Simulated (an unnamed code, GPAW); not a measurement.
# Optical response of a layer of HgIBr (model structure), part 2 of 2

Aim: how much light one layer of HgIBr (model structure) absorbs, and at which energies. The cell was made here by substitution or stacking, whether or not such a phase is known. The cell is first relaxed with the unnamed code.

GPAW 26.7.0; DFT, PBE, plane-wave PAW (GPAW data sets), scalar-relativistic, RPA, optical limit.

So far: The starting structure; Relaxation.

### Step 3. Ground state

The self-consistent density comes first; it also tells whether there is a gap, which decides the occupations and the need for a Drude term.

This step: DFT, PBE, plane-wave PAW (GPAW data sets), scalar-relativistic, ground state (GPAW 26.7.0).

The cell differs from the one that the last finished run ended in (c 30.143 → 19.259 Å).

Input file gs.py:

```python
from ase import Atoms
from ase.dft.bandgap import bandgap
from gpaw import GPAW, PW, FermiDirac

atoms = Atoms(['Hg', 'I', 'Br'],
              cell=[[4.270924153411, 0.000000003001, 0.000000000000],
                    [2.135462074106, 3.698728815991, 0.000000000000],
                    [0.000000000000, 0.000000000000, 19.258885550000]],
              scaled_positions=[[0.666666666667, 0.666666666667, 0.494236715600],
                                [0.333333333333, 0.333333333333, 0.585808098600],
                                [1.000000000000, 0.000000000000, 0.414191901400]],
              pbc=[True, True, False])
atoms.calc = GPAW(mode=PW(500), xc='PBE', kpts={'size': (6, 6, 1), 'gamma': True},
                  occupations=FermiDirac(0.05), maxiter=150, txt='gs.txt')
print('energy (eV)', atoms.get_potential_energy())
print('Fermi level (eV)', atoms.calc.get_fermi_level())
print('valence electrons', atoms.calc.get_number_of_electrons())
print('gap (eV)', bandgap(atoms.calc, output=None)[0])
print('direct gap (eV)', bandgap(atoms.calc, direct=True, output=None)[0])
atoms.calc.write('gs.gpw')
```

Started as:

```console
$ OMP_NUM_THREADS=1 python gs.py
```

Numbers of over 12 decimals in the logs are rounded to 6 here.

The log of the run:

```text
__  _  _
 | _ |_)|_||  |
 |__||  | ||/\| - 26.7.0

Versions:
  Python: 3.12.14
  ASE:    3.29.0
  Numpy:  2.5.5
  Scipy:  1.18.1
  Libxc:  7.0.0

Input parameters:
  mode=PW(ecut=500.0),
  kpts=MonkhorstPack(size=(6, 6, 1), gamma=True),
  maxiter=150,
  occupations=Occupations(name='fermi-dirac', width=0.05, fixmagmom=False),
  xc=XC(name='PBE')

Diagonalizing LCAO Hamiltonian
Converting LCAO to pw mode

        I

              Hg

            Br

Atoms  # Å, Bohr magnetons
|   | symbol |        x |        y |         z |    initial magnetic moments |
| 0 |     Hg | 4.270924 | 2.465819 |  9.518448 | ( 0.0000,  0.0000,  0.0000) |
| 1 |      I | 2.135462 | 1.232910 | 11.282011 | ( 0.0000,  0.0000,  0.0000) |
| 2 |     Br | 4.270924 | 0.000000 |  7.976874 | ( 0.0000,  0.0000,  0.0000) |

Unit cell  # Å
| periodic |        x |        y |         z |   lengths |    angles |
|      yes | 4.270924 | 0.000000 |  0.000000 |  4.270924 | 90.000000 |
|      yes | 2.135462 | 3.698729 |  0.000000 |  4.270924 | 90.000000 |
|       no | 0.000000 | 0.000000 | 19.258886 | 19.258886 | 60.000000 |

Number of symmetries: 6
Symmetry operations  # r_c * U_cc + t_c -> r_c
|   | kind |            matrix            |
| 0 |  E   |  1, 0, 0,  0, 1, 0,  0, 0, 1 |
| 1 |  σ   |  1,-1, 0,  0,-1, 0,  0, 0, 1 |
| 2 |  σ   |  0, 1, 0,  1, 0, 0,  0, 0, 1 |
| 3 |  C3  |  0,-1, 0,  1,-1, 0,  0, 0, 1 |
| 4 |  C3  | -1, 1, 0, -1, 0, 0,  0, 0, 1 |
| 5 |  σ   | -1, 0, 0, -1, 1, 0,  0, 0, 1 |

BZ-sampling:
  Number of BZ points: 36
  Number of IBZ points: 7

  Monkhorst-Pack size: [6, 6, 1]
  Monkhorst-Pack shift: [0.083333, 0.083333, 0.0]

K-points  # in reciprocal-cell coordinates
|   |                                coordinates |     weight |
| 0 | (  0.00000000,   0.00000000,   0.00000000) | 0.02777778 |
| 1 | (  0.16666667,   0.16666667,   0.00000000) | 0.16666667 |
| 2 | (  0.33333333,  -0.33333333,   0.00000000) | 0.05555556 |
| 3 | (  0.33333333,   0.16666667,   0.00000000) | 0.16666667 |
| 4 | (  0.33333333,   0.33333333,   0.00000000) | 0.16666667 |
| 5 | (  0.50000000,   0.33333333,   0.00000000) | 0.33333333 |
| 6 | (  0.50000000,   0.50000000,   0.00000000) | 0.08333333 |

Plane wave coefficients: 7746
Cutoff: 500.0 eV

Spin-components: 1 (collinear spins)
Bands:           20
Projectors:      16
Spin-degeneracy: 2
Datatype:        complex128

Parallelization:
  kpt:    1
  domain: 1
  band:   1

Density:
  Valence electrons: 32.0
  Components: 1
  Grid points: [ 24  24 100]
  Charge: 0.0  # |e|

Potential:
  Grid points: [ 24  24 100]

species:
  Hg:
    name:    Mercury
    id:
    Z:       80.0
    valence: 18
    core:    62
    charge:  0.0  # [|e|]
    compensation charges:
      type: gauss
      rc: 0.41  # [Å]
      lmax: 2
    cutoffs:
      filter: 2.17  # [Å]
      core: 2.06  # [Å]
    projectors
    | kind |    occ | energy [eV] | rcut [Å] |
    |   6s |  2.000 |      -6.783 |    1.307 |
    |   5p |  6.000 |     -66.572 |    1.291 |
    |   6p |  0.000 |      -1.056 |    1.291 |
    |   5d | 10.000 |      -9.891 |    1.302 |
    |    s |        |      20.429 |    1.307 |
    |    d |        |      17.320 |    1.302 |

    Using partial waves for Hg as LCAO basis

  I:
    name:    Iodine
    id:
    Z:       53.0
    valence: 7
    core:    46
    charge:  0.0  # [|e|]
    compensation charges:
      type: gauss
      rc: 0.37  # [Å]
      lmax: 2
    cutoffs:
      filter: 2.06  # [Å]
      core: 2.90  # [Å]
    projectors
    | kind |    occ | energy [eV] | rcut [Å] |
    |   5s |  2.000 |     -17.382 |    1.164 |
    |   5p |  5.000 |      -7.088 |    1.164 |
    |    s |        |       9.829 |    1.164 |
    |    p |        |      20.123 |    1.164 |
    |    d |        |       0.000 |    1.164 |

    Using partial waves for I as LCAO basis

  Br:
    name:    Bromine
    id:
    Z:       35.0
    valence: 7
    core:    28
    charge:  0.0  # [|e|]
    compensation charges:
      type: gauss
      rc: 0.35  # [Å]
      lmax: 2
    cutoffs:
      filter: 1.98  # [Å]
      core: 2.38  # [Å]
    projectors
    | kind |    occ | energy [eV] | rcut [Å] |
    |   4s |  2.000 |     -20.121 |    1.111 |
    |   4p |  5.000 |      -7.861 |    1.111 |
    |    s |        |       7.091 |    1.111 |
    |    p |        |      19.351 |    1.111 |
    |    d |        |       0.000 |    1.111 |

    Using partial waves for Br as LCAO basis

Reference energy: -797598.822123  # eV

eigensolver:
  PPCG
  Converge bands: occupied
  niter=2

density mixing:
  MSR1-Mixer
  Pratt-step length: 0.05
  Maximum mixing coefficient: 0.75
  Old densities: 10
  SVD Regularization: 0.005
  Good broyden scale: 1.0
  Trust region scale: 1.0
  Backstep threshold: 4.0
  History deletion threshold: 6.0
  Fourier metric: weight=20.0, sigma=0.015

occupation numbers:
  Fermi-Dirac:
    width: 0.0500  # eV

poisson solver:
  ecut: 4000.0  # eV

xc functional:
  name: PBE with 2 nearest neighbor stencil

convergence criteria:
- Maximum [total energy] change in last 3 cyles: 0.0005 eV / valence electron
- Maximum integral of absolute [dens]ity change: 0.0001 electrons / valence electron
- Maximum integral of absolute [eigenst]ate change: 4e-08 eV^2 / valence electron
maximum number of iterations: 150

SCF iterations
|iter     |      energy | eigst |  dens |
|iter:   1||   -5.418320 | -0.42 |       |
|iter:   2||   -5.310860 | -1.82 | -1.35 |
|iter:   3||   -5.066600 | -1.38 | -1.39 |
|iter:   4||   -5.088858 | -2.26 | -1.93 |
|iter:   5||   -5.093678 | -2.51 | -2.25 |
|iter:   6||   -5.087738c| -2.89 | -2.33 |
|iter:   7||   -5.087923c| -3.51 | -3.40 |
|iter:   8||   -5.087966c| -3.90 | -3.85 |
|iter:   9||   -5.087972c| -4.28 | -4.28c|
|iter:  10||   -5.087975c| -4.64 | -4.72c|
|iter:  11||   -5.087976c| -5.06 | -5.19c|
|iter:  12||   -5.087976c| -5.39 | -5.59c|
|iter:  13||   -5.087976c| -5.99 | -5.88c|
|iter:  14||   -5.087976c| -6.41 | -6.16c|
|iter:  15||   -5.087976c| -6.91 | -6.52c|
|iter:  16||   -5.087976c| -7.32 | -6.72c|
|iter:  17||   -5.087976c| -7.80c| -6.60c|

Converged in 17 steps
Energy contributions relative to reference atoms: (reference = -797598.822123)

Energy contributions:
  Kinetic:          32.960238
  Coulomb:         -27.712035
  Zero:             -2.280207
  External:          0.000000
  Xc:               -8.055973
  Entropy:          -0.000000
  Spinorbit:         0.000000
  ----------------------------
  Free energy:      -5.087976
  Extrapolated:     -5.087976

dipole moment: (-25.771822, -14.879368, 0.057057)  # |e|*Ang

Fermi level: -2.632
Eigenvalues  # (at kpt = [0.000, 0.000, 0.000])
| band index |      eig [eV] | occ [0-2] |
|          0 |       -65.655 |     2.000 |
|        ... |               |           |
|          8 |        -9.145 |     2.000 |
|          9 |        -9.145 |     2.000 |
|         10 |        -7.072 |     2.000 |
|         11 |        -4.570 |     2.000 |
|         12 |        -4.477 |     2.000 |
|         13 |        -4.477 |     2.000 |
|         14 |        -3.495 |     2.000 |
|         15 |        -3.495 |     2.000 |
|         16 |        -1.757 |     0.000 |
|         17 |         1.059 |     0.000 |
|         18 |         2.393 |     0.000 |
|         19 |         2.696 |     0.000 |

Gap: 1.738 eV
Transition (v -> c):
  (s=0, k=0, n=15, [0.00, 0.00, 0.00]) -> (s=0, k=0, n=16, [0.00, 0.00, 0.00])
No difference between direct/indirect transitions
vacuum-level: 2.925  # V

--- standard output ---
energy (eV) -5.087976
Fermi level (eV) -2.632087
valence electrons 32.0
gap (eV) 1.737692
direct gap (eV) 1.737692
```

Read-outs, printed or worked out from the files:

| Item | Value |
| --- | --- |
| energy | -5.088 eV |
| Fermi energy | -2.632 eV |
| gap on the k-mesh | 1.738 eV |
| direct gap on the mesh | 1.738 eV |
| electrons | 32 |

There is a gap, 1.74 eV on this mesh (points off the mesh can give less), so no carriers' term is needed.

### Step 4. Bands for the response

At the fixed density, many empty bands are solved on the mesh of the response, since the spectrum sums over them.

This step: DFT, PBE, plane-wave PAW (GPAW data sets), scalar-relativistic, bands at fixed density (GPAW 26.7.0).

Input file nscf.py:

```python
from ase.dft.bandgap import bandgap
from gpaw import GPAW, FermiDirac

calc = GPAW('gs.gpw').fixed_density(kpts={'size': (18, 18, 1), 'gamma': True}, nbands=67, convergence={'bands': 61},
                                    occupations=FermiDirac(0.001), txt='nscf.txt')
print('gap (eV)', bandgap(calc, output=None)[0])
print('direct gap (eV)', bandgap(calc, direct=True, output=None)[0])
print('top band over the Fermi level (eV)', min(calc.get_eigenvalues(kpt=k)[60] for k in range(len(calc.get_ibz_k_points()))) - calc.get_fermi_level())
calc.write('full.gpw', mode='all')
```

Started as:

```console
$ OMP_NUM_THREADS=1 python nscf.py
```

The log of the run:

```text
Diagonalizing LCAO Hamiltonian
Converting LCAO to pw mode
convergence criteria:
- Maximum integral of absolute [eigenst]ate change: 4e-08 eV^2 / valence electron
maximum number of iterations: 150

SCF iterations
|iter     |      energy | eigst |  dens |
|iter:   1||             | +3.57 |       |
|iter:   2||             | +2.14 |       |
|iter:   3||             | +1.14 |       |
|iter:   4||             | -0.07 |       |
|iter:   5||             | -1.05 |       |
|iter:   6||             | -1.76 |       |
|iter:   7||             | -2.42 |       |
|iter:   8||             | -3.05 |       |
|iter:   9||             | -3.68 |       |
|iter:  10||             | -4.29 |       |
|iter:  11||             | -4.89 |       |
|iter:  12||             | -5.46 |       |
|iter:  13||             | -6.00 |       |
|iter:  14||             | -6.54 |       |
|iter:  15||             | -6.95 |       |
|iter:  16||             | -7.34 |       |
|iter:  17||             | -7.64c|       |
SCF steps: 17
  __  _  _
 | _ |_)|_||  |
 |__||  | ||/\| - 26.7.0

Versions:
  Python: 3.12.14
  ASE:    3.29.0
  Numpy:  2.5.5
  Scipy:  1.18.1
  Libxc:  7.0.0

Input parameters:
  mode=PW(ecut=500.0),
  convergence={'bands': 61},
  gpts=array([ 24,  24, 100]),
  kpts=MonkhorstPack(size=(18, 18, 1), gamma=True),
  maxiter=150,
  nbands=67,
  occupations=Occupations(name='fermi-dirac', width=0.001, fixmagmom=False),
  parallel={},
  xc=XC(name='PBE')

--- standard output ---
gap (eV) 1.737692
direct gap (eV) 1.737692
top band over the Fermi level (eV) 17.422386
```

### Step 5. Dielectric function, RPA

Transitions between filled and empty bands, summed over the zone, give the optical response, so mesh, band count and broadening shape it.

The induced potential is part of this response.

This step: DFT, PBE, plane-wave PAW (GPAW data sets), scalar-relativistic, RPA, optical limit (GPAW 26.7.0).

Input file df.py:

```python
from gpaw.response.df import DielectricFunction

df = DielectricFunction('full.gpw', frequencies={'type': 'nonlinear', 'domega0': 0.03, 'omega2': 8},
                        ecut=50,
                        eta=0.2,
                        nbands=61,
                        truncation='2D',
                        txt='df.txt')
for direction in ['x', 'z']:
    df.get_polarizability(xc='RPA', direction=direction, filename=f'df_{direction}.csv')
```

Started as:

```console
$ OMP_NUM_THREADS=1 python df.py
```

The log of the run:

```text
Using integrator: PointIntegrator
NonLinearFrequencyDescriptor(from 0.000 to 82.780 eV, 523 points)
Nonperiodic BCs:  [False False  True]
Using integrator: PointIntegrator
NonLinearFrequencyDescriptor(from 0.000 to 82.780 eV, 523 points)
Nonperiodic BCs:  [False False  True]

Calculating chi0 body with:
    Ground state adapter containing:
    Number of spins: 1
    Number of kpoints: 324
    Number of irreducible kpoints: 37
    Number of completely occupied states: 16
    Number of partially occupied states: 16

    Linear response parametrization:
    q_c: [0.0, 0.0, 0.0]
    Number of frequency points: 523
    Planewave cutoff: 50.0
    Number of bands: 61
    Number of planewaves: 257
    Broadening (eta): 0.2

Integrating chi0 body.

Symmetries of q_c:
    Direct symmetries (Uq -> q): 6
    Indirect symmetries (TUq -> q): 6
In total 12 allowed symmetries.

37 groups of equivalent kpoints. 88.580247% reduction.

Integral kind: spectral function

Calculating chi0 optical extensions with:
    Ground state adapter containing:
    Number of spins: 1
    Number of kpoints: 324
    Number of irreducible kpoints: 37
    Number of completely occupied states: 16
    Number of partially occupied states: 16

    Linear response parametrization:
    Number of frequency points: 523
    Planewave cutoff: 50.0
    Number of bands: 61
    Number of planewaves: 257
    Broadening (eta): 0.2
Integrating chi0 head and wings.

Symmetries of q_c:
    Direct symmetries (Uq -> q): 6
    Indirect symmetries (TUq -> q): 6
In total 12 allowed symmetries.

37 groups of equivalent kpoints. 88.580247% reduction.

Integral kind: spectral function wings
```

Read-outs, printed or worked out from the files:

- static polarisability along x: 2.436 Å
- strongest absorbance peak: 5.537 eV
- peak absorbance: 9.508 %

Some rows of df_x.csv (energy; Re and Im without local fields; Re and Im with them):

```text
0.000000, 2.844659, -0.000000, 2.436165, -0.000000
0.460735, 2.882694, 0.034534, 2.468015, 0.028901
0.943989, 3.017932, 0.084798, 2.581108, 0.070802
1.451455, 3.334190, 0.210866, 2.844658, 0.175082
1.984998, 3.744690, 0.793367, 3.185727, 0.643647
2.546682, 3.791536, 1.466809, 3.286653, 1.289270
3.138794, 4.090200, 2.440729, 3.285215, 1.922245
3.763875, 1.103853, 4.254524, 1.437485, 3.709150
4.424758, 0.833411, 2.691976, 0.971151, 2.476449
5.124608, 1.520074, 2.016368, 1.008977, 1.828497
5.866977, 0.154039, 2.500466, -0.080296, 2.223975
6.655862, 0.422796, 2.383657, 0.126727, 1.843198
7.495775, -0.341022, 2.447847, -0.209036, 1.894978
8.391833, -0.608491, 1.476304, -0.628497, 1.201900
9.349861, -0.680013, 1.880846, -0.313581, 1.326245
10.376517, -0.745127, 1.150337, -0.488696, 0.921129
11.479449, -0.774171, 0.894266, -0.520155, 0.781857
12.667487, -0.650812, 0.841493, -0.376356, 0.649936
13.950874, -0.727142, 0.566642, -0.424394, 0.581045
```

Values under the direct gap are tails of Lorentzian lines. Absorbance of the free sheet, E ∥ x against photon energy; read off at these points:

```tsv
photon energy (eV)	absorbance of the free sheet, E ∥ x (%)
0.000	0
0.250	0.00242
0.500	0.0101
0.750	0.0245
1.000	0.0494
1.250	0.0936
1.500	0.187
1.750	0.432
2.000	0.833
2.250	1.34
2.500	1.92
2.750	2.74
3.000	3.32
3.250	4.35
3.500	7.41
3.636	8.46
3.750	8.20
4.000	7.08
4.250	6.46
4.500	6.76
4.700	7.47
4.750	7.24
5.000	5.44
5.250	6.85
5.500	9.42
5.750	8.11
6.000	7.31
6.250	6.49
6.500	6.93
6.750	7.24
7.000	7.84
7.250	8.41
7.500	8.29
7.670	8.47
7.750	8.40
8.000	7.84
8.250	6.60
8.500	5.71
8.750	5.31
9.000	5.88
9.250	7.05
9.416	7.32
9.500	7.23
9.750	6.48
10.000	6.19
10.250	5.87
10.500	5.59
10.750	5.69
11.000	6.18
11.250	5.78
11.500	5.38
11.750	5.00
12.000	4.71
12.250	4.74
12.500	4.83
12.750	5.05
13.000	5.06
13.250	5.05
13.500	4.97
13.750	4.89
14.000	4.91
14.250	4.71
14.500	4.40
14.750	4.08
```

The Im polarisability per area has structure finer than the step of the table below, so its rows give means over 0.5 eV, whole bins alone (the curve runs from 0 to 15.0 eV). Peaks (eV: height): E ∥ x 3.64: 4.00, 5.51: 2.99.

Values under the direct gap are tails of Lorentzian lines. Im polarisability per area against photon energy; means over each step:

```tsv
photon energy (eV)	E ∥ x (Å)	E ∥ z (Å)
0.5	0.0322	5.3e-4
1.0	0.0798	0.00111
1.5	0.216	0.00182
2.0	0.662	0.00288
2.5	1.25	0.00542
3.0	1.83	0.0147
3.5	3.35	0.0212
4.0	3.06	0.0345
4.5	2.57	0.0304
5.0	2.01	0.0467
5.5	2.71	0.0350
6.0	2.05	0.0559
6.5	1.79	0.0792
7.0	1.91	0.0945
7.5	1.91	0.116
8.0	1.64	0.140
8.5	1.14	0.191
9.0	1.11	0.214
9.5	1.26	0.201
10.0	1.03	0.204
10.5	0.897	0.225
11.0	0.914	0.246
11.5	0.778	0.306
12.0	0.657	0.396
12.5	0.642	0.431
13.0	0.644	0.424
13.5	0.610	0.412
14.0	0.575	0.397
14.5	0.500	0.417
```

Re polarisability per area against photon energy:

```tsv
photon energy (eV)	E ∥ x (Å)	E ∥ z (Å)
0.0	2.44	0.387
0.5	2.47	0.388
1.0	2.60	0.390
1.5	2.88	0.393
2.0	3.19	0.399
2.5	3.27	0.408
3.0	3.15	0.418
3.5	3.23	0.422
4.0	0.901	0.428
4.5	0.987	0.423
5.0	0.619	0.454
5.5	0.635	0.442
6.0	-0.140	0.479
6.5	0.199	0.478
7.0	0.117	0.494
7.5	-0.212	0.496
8.0	-0.633	0.519
8.5	-0.571	0.523
9.0	-0.202	0.468
9.5	-0.439	0.483
10.0	-0.507	0.469
10.5	-0.469	0.515
11.0	-0.458	0.524
11.5	-0.520	0.556
12.0	-0.458	0.545
12.5	-0.386	0.453
13.0	-0.400	0.415
13.5	-0.421	0.392
14.0	-0.431	0.392
14.5	-0.464	0.438
```

### Step 6. Summary of results

| Property | Result |
| --- | --- |
| static polarisability along x | 2.44 Å |
| strongest absorbance peak | 5.54 eV |
| peak absorbance | 9.51 % |

What this shows: At this level (PBE, RPA) the HgIBr sheet has a static in-plane polarisability of 2.44 Å and absorbs 1.3 % of green light at normal incidence. In the base run the highest peak of the absorbance is 9.5 % of normally incident light, at 5.54 eV (E ∥ x, up to 15 eV). On the mesh the gap is 1.74 eV and the least direct gap 1.74 eV. Excitons and phonon-assisted transitions are missing; PBE gaps are as a rule too small, which pulls the onset down and the polarisability up, while the missing spin-orbit coupling works the other way with such heavy atoms. Spin-orbit coupling is left out although heavy atoms are present. The sum runs over mesh points, so small or evenly spaced maxima can still be ripples of the mesh. GPAW gives the polarisability directly, with the Coulomb interaction cut off across the sheet. In this version of GPAW the matrix elements of the optical limit are incomplete, which can lower ε − 1 by up to a tenth where first-row anions or d states rule, and shift it by more in d metals.

[Machine, clock and banner lines and Python warnings are left out of the logs.]

[Logs are printed without paths, hosts, clocks, repeated set-up lines and the standing remarks that a program may print on its own settings, such as how far it seeks lower states.]

[Hosts, paths, dates, database ids (printed as entryN), source tags and the programs' standing remarks are cut or masked in the printed files.]
